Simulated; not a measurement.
# BP (F-43m):H_P, thermodynamic levels from a 54-atom cell

Wanted: the transition levels of a hydrogen on a lattice site in BP (F-43m), from a cell of 54 host atoms with 1 P taken out and 1 H put in.

Main program and level: unnamed code; place-levels on r2SCAN runs: charge-transition levels and formation energies with image-charge correction and potential alignment at the atomic sites.

## (1) The structure

The cell holds 54 atoms: 27 B, 26 P and 1 H. Its edges and angles: a = 9.623 Å, b = 9.623 Å, c = 9.623 Å, α = 60.0°, β = 60.0°, γ = 60.0°. It derives from BP (space group F-43m). Nearest the centre at fractional (0.250, 0.583, 0.583): H10 at 0.00 Å, B35 at 1.96 Å, B17 at 1.96 Å, B29 at 1.96 Å, B33 at 1.96 Å, P16 at 3.21 Å, P22 at 3.21 Å, P6 at 3.21 Å.

Coordinates:

```xyz
54
Lattice="0.0000 6.8048 6.8048 6.8048 0.0000 6.8048 6.8048 6.8048 0.0000" Properties=species:S:1:pos:R:3 pbc="T T T"
B     0.0000    0.0000    0.0000
P     3.4024    3.4024    3.4024
B     2.2683    2.2683    0.0000
P     5.6707    5.6707    3.4024
B     4.5365    4.5365    0.0000
P     7.9389    7.9389    3.4024
B     2.2683    0.0000    2.2683
P     5.6707    3.4024    5.6707
B     4.5365    2.2683    2.2683
H     7.9389    5.6707    5.6707
B     6.8048    4.5365    2.2683
P    10.2072    7.9389    5.6707
B     4.5365    0.0000    4.5365
P     7.9389    3.4024    7.9389
B     6.8048    2.2683    4.5365
P    10.2072    5.6707    7.9389
B     9.0731    4.5365    4.5365
P    12.4755    7.9389    7.9389
B     0.0000    2.2683    2.2683
P     3.4024    5.6707    5.6707
B     2.2683    4.5365    2.2683
P     5.6707    7.9389    5.6707
B     4.5365    6.8048    2.2683
P     7.9389   10.2072    5.6707
B     2.2683    2.2683    4.5365
P     5.6707    5.6707    7.9389
B     4.5365    4.5365    4.5365
P     7.9389    7.9389    7.9389
B     6.8048    6.8048    4.5365
P    10.2072   10.2072    7.9389
B     4.5365    2.2683    6.8048
P     7.9389    5.6707   10.2072
B     6.8048    4.5365    6.8048
P    10.2072    7.9389   10.2072
B     9.0731    6.8048    6.8048
P    12.4755   10.2072   10.2072
B     0.0000    4.5365    4.5365
P     3.4024    7.9389    7.9389
B     2.2683    6.8048    4.5365
P     5.6707   10.2072    7.9389
B     4.5365    9.0731    4.5365
P     7.9389   12.4755    7.9389
B     2.2683    4.5365    6.8048
P     5.6707    7.9389   10.2072
B     4.5365    6.8048    6.8048
P     7.9389   10.2072   10.2072
B     6.8048    9.0731    6.8048
P    10.2072   12.4755   10.2072
B     4.5365    4.5365    9.0731
P     7.9389    7.9389   12.4755
B     6.8048    6.8048    9.0731
P    10.2072   10.2072   12.4755
B     9.0731    9.0731    9.0731
P    12.4755   12.4755   12.4755
```

Screening for the image-charge correction: ε∞ = 9.31, ε0 = 9.42, computed on the host (DFPT, PBEsol, on the r2SCAN cell), and a cell off the functional's own equilibrium shifts the ionic part.

The cell's shortest repeat is 9.6 Å.

## (2) Charge states

A transition level is the Fermi level at which two charge states cost the same, so each charge needs its own total energy, at its own relaxed structure.

Random displacements of about 0.05 Å break the site symmetry at the start, so that the relaxation can reach a distorted minimum if there is one. Forces are taken on a 2×2×2 shifted mesh. The cell holds 1 electron more than the neutral one, with a uniform background that keeps it neutral on the whole. The electron count is odd, so at least one spin is unpaired; this run locks the moment at 1 μB.

The sampling was tested on the host first: at the k-points planned (1x1x1 shifted 0.25 0.25 0.25) its energy lies 0.152 eV an atom from the dense-mesh value, so the final energies take a denser sampling.

One of the inputs; charge, spin and start change from state to state.

Contents of qm1_M1.relax/input.yaml:

```yaml
crystal:
  lattice:
    - [0.0, 2.26826757, 2.26826757]
    - [2.26826757, 0.0, 2.26826757]
    - [2.26826757, 2.26826757, 0.0]
  atoms:
    - { symbol: B, position: [0.0, 0.0, 0.0] }
    - { symbol: P, position: [0.75, 0.75, 0.75] }
  supercell: [3, 3, 3]
  defects: [{ substitution: { at: 9, symbol: H } }]
total_charge: -1
basis:
  ecutwfc: 500
  xc_grid: 2
hamiltonian:
  xc: r2scan
kpoints:
  mp_grid: { grid: [2, 2, 2], shift: [0.5, 0.5, 0.5] }
magnetization:
  spin_polarized: true
  initial_magnetization: 1
  spin_locking: { lock_magnetization: hard }
scf:
  occupations: { method: fixed }
  max_iter: 100
output:
  forces: true
  charged_corrections: { epsilon: 9.31, static_epsilon: 9.42 }
relax:
  f_tol: 0.02
  max_steps: 80
  random_displacement: { amplitude: 0.05, seed: 3557 }
checkpoint:
  write: "../qm1_M1.relax.run"
  compress: false
  write_wavefunctions: true
  write_every: 100000
```

Launch:

```
> dft run input.yaml --threads 4 --pin off --max-ram 7536MiB --backend cpu --events-out ev --progress --plain --runs-dir out
```

The run of this state that the levels use, under r2SCAN:

Contents of qm1_M1.point/input.yaml:

```yaml
crystal:
  checkpoint: "../qm1_M1.relax.run"
  host: checkpoint
total_charge: -1
basis:
  ecutwfc: 500
  xc_grid: 2
hamiltonian:
  xc: r2scan
kpoints:
  mp_grid: { grid: [2, 2, 2], shift: [0.5, 0.5, 0.5] }
magnetization:
  spin_polarized: true
  initial_magnetization: 1
  spin_locking: { lock_magnetization: hard }
scf:
  occupations: { method: fixed }
  max_iter: 100
output:
  forces: true
  eigenvalues: true
  charged_corrections:
    epsilon: 9.31
    static_epsilon: 9.42
    defect_position: [0.25, 0.583333, 0.583333]
  eigenstates: { localisation: true }
  populations: true
  efg: {}
checkpoint:
  read: "../qm1_M1.relax.run"
  write: "../qm1_M1.point.run"
  compress: false
  write_wavefunctions: false
  write_every: 100000
```

Relaxations under r2SCAN at a 2×2×2 shifted mesh; times on 4 threads of Arm Neoverse V2, shared host:

```
charge  moment (μB)  occupations    outcome  steps  largest displacement against the far atoms (Å)     time
    −1            1        fixed  converged     11                                            0.83  7.7 min
     0            0        fixed  converged     10                                            0.85  2.9 min
    +1            1        fixed  converged      9                                            0.77  7.3 min
    +2            0        fixed  converged      9                                            0.74  2.5 min
    +3            1        fixed    timeout     16                                               -   11 min
     0            2        fixed  converged      8                                            0.78  9.2 min
    +2            2        fixed  converged     10                                            0.76  8.9 min
```

Single points under r2SCAN at a 2×2×2 shifted mesh; times on 4 threads of Arm Neoverse V2, shared host:

```
charge  moment (μB)  occupations    outcome  time
    −1            1        fixed  converged  44 s
     0            0        fixed  converged  21 s
    +1            1        fixed  converged  44 s
    +2            0        fixed  converged  19 s
     0            2        fixed  converged  49 s
    +2            2        fixed  converged  48 s
```

Distances (Å) from H10 to the nearest atoms after relaxation with r2SCAN:

```
charge  moment (μB)      1.      2.      3.      4.      5.      6.
    −1            1  B 1.19  B 2.52  B 2.52  B 2.54  P 2.56  P 2.58
     0            0  B 1.19  P 2.56  P 2.57  P 2.57  B 2.57  B 2.58
     0            2  B 1.21  B 2.55  B 2.57  B 2.57  P 2.60  P 2.60
    +1            1  B 1.22  P 2.60  B 2.61  B 2.61  P 2.61  P 2.61
    +2            0  B 1.25  P 2.63  P 2.63  P 2.63  B 2.65  B 2.66
    +2            2  B 1.22  B 2.60  B 2.60  P 2.61  B 2.61  P 2.62
```

## (3) place-levels, r2SCAN

A charged cell interacts with its images and the background, and its potential has another zero than the host's. place-levels removes the first by a point-charge model, screened by the static dielectric constant since the ions have relaxed around the charge, and the second by comparing potentials at atoms far from the defect.

The host is a run of the defect-free crystal in the same cutoffs, grids and k-points, so that basis and sampling errors cancel in part in the differences. The host is run in a cell of 2 atoms on a matching mesh. Its band edges are searched through the zone by a band path, so the gap is smaller than, or equal to, that on the mesh. Chemical potentials are energies per atom of P (black phosphorus) and H (H2 molecule), run with the same functional and cutoff.

Contents of levels.point.yaml:

```yaml
host:
  run: host.point.run
states: [qm1_M1.point.run, q0.point.run, qp1_M1.point.run, qp2.point.run, q0_M2.point.run, qp2_M2.point.run]
geometry_from:
  qm1_M1.point.run: qm1_M1.relax.run
  q0.point.run: q0.relax.run
  qp1_M1.point.run: qp1_M1.relax.run
  qp2.point.run: qp2.relax.run
  q0_M2.point.run: q0_M2.relax.run
  qp2_M2.point.run: qp2_M2.relax.run
  host.point.run: host.relax.run
chemical_potentials:
  P:
    energy: -759.163824
    dataset: <sha256 of the dataset>
  H:
    energy: -15.945667
    dataset: "<sha256 of the dataset>"
epsilon: 9.31
static_epsilon: 9.42
vertical:
  - { from: qm1_M1.point.run, to: qm1_M1.point_neutral.run }
  - { from: qp1_M1.point.run, to: qp1_M1.point_neutral.run }
  - { from: qp2.point.run, to: qp2.point_neutral.run }
  - { from: qp2_M2.point.run, to: qp2_M2.point_neutral.run }
```

Launch:

```
> dft place-levels levels.point.yaml -- --threads 4 --pin off --max-ram 7536MiB
```

Numbers of over 12 decimals in the logs are rounded to 6 here.

The program printed:

```text
[... repeated set-up lines and file paths are left out, and long positions are rounded to six places ...]
(+2/+1) 0.274 eV beneath the valence edge (-0.446 eV without the band-filling correction), in the valence band
(+1/0) 0.323 eV above the valence edge, 1.086 eV under the conduction edge
(0/-1) 1.138 eV above the valence edge, 0.271 eV under the conduction edge
formation energy of charge +2: +4.745 eV with the Fermi level at the valence edge
formation energy of charge +1: +4.471 eV with the Fermi level at the valence edge
formation energy of charge 0: +4.794 eV with the Fermi level at the valence edge
formation energy of charge -1: +5.932 eV with the Fermi level at the valence edge
vertical -1 to 0: no energy, since no alignment is typed
  the change from vertical[0].from (qm1_M1.point.run) to vertical[0].to (qm1_M1.point_neutral.run): by its potential at epsilon 9.31 it stands at 0.275 0.609 0.633, with an rms radius of about 2.8 Å (1.7 1.7 1.4 Å across the planes of the cell's vectors); [...]
vertical +1 to 0: no energy, since no alignment is typed
  the change from vertical[1].from (qp1_M1.point.run) to vertical[1].to (qp1_M1.point_neutral.run): by its potential at epsilon 9.31 it stands at 0.271 0.656 0.604, with an rms radius of about 2.1 Å (1.4 0.8 1.4 Å across the planes of the cell's vectors); [...]
vertical +2 to 0: no energy, since no alignment is typed
  the change from vertical[2].from (qp2.point.run) to vertical[2].to (qp2.point_neutral.run): by its potential at epsilon 9.31 it stands at 0.276 0.610 0.610, with an rms radius of about 2.4 Å (1.4 1.4 1.4 Å across the planes of the cell's vectors); [...]
vertical +2 to 0: no energy, since no alignment is typed
  the change from vertical[3].from (qp2_M2.point.run) to vertical[3].to (qp2_M2.point_neutral.run): by its potential at epsilon 9.31 it stands at 0.265 0.646 0.599, with an rms radius of about 3.5 Å (2.1 1.9 2.1 Å across the planes of the cell's vectors); [...]
  edges by r2scan, gap 1.408 eV; the host is sampled to repeats of 19.25 Å
  the defect's cells are sampled to repeats of 19.25 Å, like sampling
  charge +2: -24020.9252 eV with its correction of +0.033 eV, at epsilon 9.42, aligned at sites: -0.4983 eV, mean over 19 atomic sites at or beyond 4.81 Å from the defect at [0.2500, 0.5833, 0.5833], with +0.000000 for the charge's moments and without [...]
  charge +1: -24012.1213 eV with its correction of -0.186 eV, at epsilon 9.42, aligned at sites: -0.4436 eV, mean over 19 atomic sites at or beyond 4.81 Å from the defect at [0.2500, 0.5833, 0.5833], with -0.000000 for the charge's moments and without [...]
  charge 0: +0.000 eV for its dipole among its images, +0.115 omitted
  charge -1: -23992.1617 eV with its correction of +0.582 eV, at epsilon 9.42, aligned at sites: -0.3244 eV, mean over 19 atomic sites at or beyond 4.81 Å from the defect at [0.2500, 0.5833, 0.5833], with +0.000000 for the charge's moments and without [...]
  charge +2: states[5] (qp2_M2.point.run) stands 0.596 eV higher, with a moment of 2.00 μB against 0.00
  charge 0: states[4] (q0_M2.point.run) stands 0.202 eV higher, with a moment of 2.00 μB against 0.00
  of states[3] (qp2.point.run): it parts from the run at its places by a charge that spreads by about 1.4 Å along one vector (1.4 Å or more is wide), by its potential at epsilon 9.31, taken for that of held ions (one typed too small widens it), where the cell [...]
  of states[2] (qp1_M1.point.run): its alignment with the host at atomic sites is doubtful: the mean over the far sites moves by -0.1765 eV from their farther parts to their nearer, more than 0.05 eV. [...]
  of states[1] (q0.point.run): its alignment with the host at atomic sites is doubtful: the mean over the far sites moves by -0.0629 eV from their farther parts to their nearer, more than 0.05 eV. [...]
  of states[0] (qm1_M1.point.run): it parts from the run at its places by a charge that spreads by about 1.7 Å along one vector (1.4 Å or more is wide), by its potential at epsilon 9.31, taken for that of held ions (one typed too small widens it), where the [...]
  of states[5] (qp2_M2.point.run): it parts from the run at its places by a charge that spreads by about 2.1 Å along one vector (1.4 Å or more is wide), by its potential at epsilon 9.31, taken for that of held ions (one typed too small widens it), where the [...]
  of states[4] (q0_M2.point.run): its moments are held at its close (magnetization.spin_locking), by a field of 0.192 eV a Bohr magneton, and its energy and levels are of the state that this holds: a run that lets them go can end lower; band_overlap_at_count; [...]
  of vertical[0].from (qm1_M1.point.run): stability_check_not_made; [...]
  of vertical[1].from (qp1_M1.point.run): stability_check_not_made
  of vertical[2].from (qp2.point.run): it parts from the run at its places by a charge that spreads by about 1.4 Å along one vector (1.4 Å or more is wide), by its potential at epsilon 9.31, taken for that of held ions (one typed too small widens it), where [...]
  of vertical[3].from (qp2_M2.point.run): its moments are held at its close (magnetization.spin_locking), by a field of 0.381 eV a Bohr magneton, and its energy and levels are of the state that this holds: a run that lets them go can end lower; [...]
```

Elapsed: 0.47 s, on 4 threads of Arm Neoverse V2, shared host.

Under r2SCAN the gap is 1.41 eV, (+2/+1) -0.27 (outside the gap) (with band filling), (+1/0) 0.32, (0/−1) 1.14 eV.

Levels between the charges placed, in eV above the valence top:

```
        gap (eV)  (+2/+1)  (+1/0)  (0/−1)
r2SCAN      1.41    -0.27    0.32    1.14
```

Corrections by state:

```
charge  moment (μB)  image terms and alignment (eV)  band filling (eV)  ε used  over the lowest of its charge, as the program ranks them, band filling apart (eV)
    +2          0.0                           0.033             -0.172    9.42                                                                              0.000
    +1          1.0                          -0.186                  -    9.42                                                                              0.000
     0          0.0                           0.000                  -       -                                                                              0.000
    −1          1.0                           0.582                  -    9.42                                                                              0.000
    +2          2.0                          -0.108                  -    9.42                                                                              0.596
     0          2.0                           0.000                  -       -                                                                              0.202
```

The charged structures listed were also run neutral, and place-levels reads from each pair, by the potential or the spins, how wide the charge is by which they differ; that can be the carrier of either run.

```
charge  rms radius (Å)  spread where it is widest against the cell (Å)  wide from (Å)  reading
    +2             2.4                                            1.39           1.36     wide
    +1             2.1                                            1.35           1.36   narrow
    −1             2.8                                            1.69           1.36     wide
```

The neutral runs of these pairs need not share the spin of the lowest neutral state, and very wide values only mean spread over the cell.

From the program's caveats on the states, each cut to its opening words:

- charge +2: it parts from the run at its places by a charge that spreads by about 1.4 Å along one vector (1.4 Å or more is wide), by its potential at epsilon 9.31, taken [...]
- charge +2: a band-filling correction moves a carrier to the host's band edge, which changes its energy by -0.172 eV
- charge +2: its alignment with the host at atomic sites is doubtful: the mean over the far sites moves by -0.2940 eV from their farther parts to their nearer, more than [...]
- charge +1 (1 μB): its alignment with the host at atomic sites is doubtful: the mean over the far sites moves by -0.1765 eV from their farther parts to their nearer, more than [...]
- charge +1 (1 μB), −1 (1 μB), +2 (2 μB), 0 (2 μB): flagged: stability check not made
- charge 0: its alignment with the host at atomic sites is doubtful: the mean over the far sites moves by -0.0629 eV from their farther parts to their nearer, more than [...]
- charge 0: the far atoms show a dipole or second moment of the defect's charge, for which the correction takes or leaves out 0.115 eV: further moments aren't read, and [...]
- charge −1 (1 μB): it parts from the run at its places by a charge that spreads by about 1.7 Å along one vector (1.4 Å or more is wide), by its potential at epsilon 9.31, taken [...]
- charge −1 (1 μB): its alignment with the host at atomic sites is doubtful: the mean over the far sites moves by +0.0868 eV from their farther parts to their nearer, more than [...]
- charge +2 (2 μB): it parts from the run at its places by a charge that spreads by about 2.1 Å along one vector (1.4 Å or more is wide), by its potential at epsilon 9.31, taken [...]
- charge +2 (2 μB): its alignment with the host at atomic sites is doubtful: the mean over the far sites moves by -0.0859 eV from their farther parts to their nearer, more than [...]
- charge +2 (2 μB): its moments are held at its close (magnetization.spin_locking), by a field of 0.381 eV a Bohr magneton, and its energy and levels are of the state that this [...]
- charge +2 (2 μB), 0 (2 μB): filled levels lie above empty ones at the fixed electron count
- charge 0 (2 μB): its moments are held at its close (magnetization.spin_locking), by a field of 0.192 eV a Bohr magneton, and its energy and levels are of the state that this [...]

The host's formation energy from the elements is -0.485 eV per atom; it sets how far the chemical potentials can move.

(Part 1 of 2 ends here.)

[Logs are printed without paths, hosts, clocks, repeated set-up lines and the standing remarks that a program may print on its own settings, such as how far it seeks lower states.]

[Hosts, paths, dates, database ids (printed as entryN), source tags and the programs' standing remarks are cut or masked in the printed files.]

[Where a table of states has a column of steps, it counts the stored structures, which are thinned; the runs took as many ionic steps or more.]

[A defect's name tells the site on which it was built; relaxed atoms can leave that site.]

[For some hosts the program warned that the k-mesh of the response run may be too coarse for force constants and the static dielectric constant; such warnings are not shown here.]
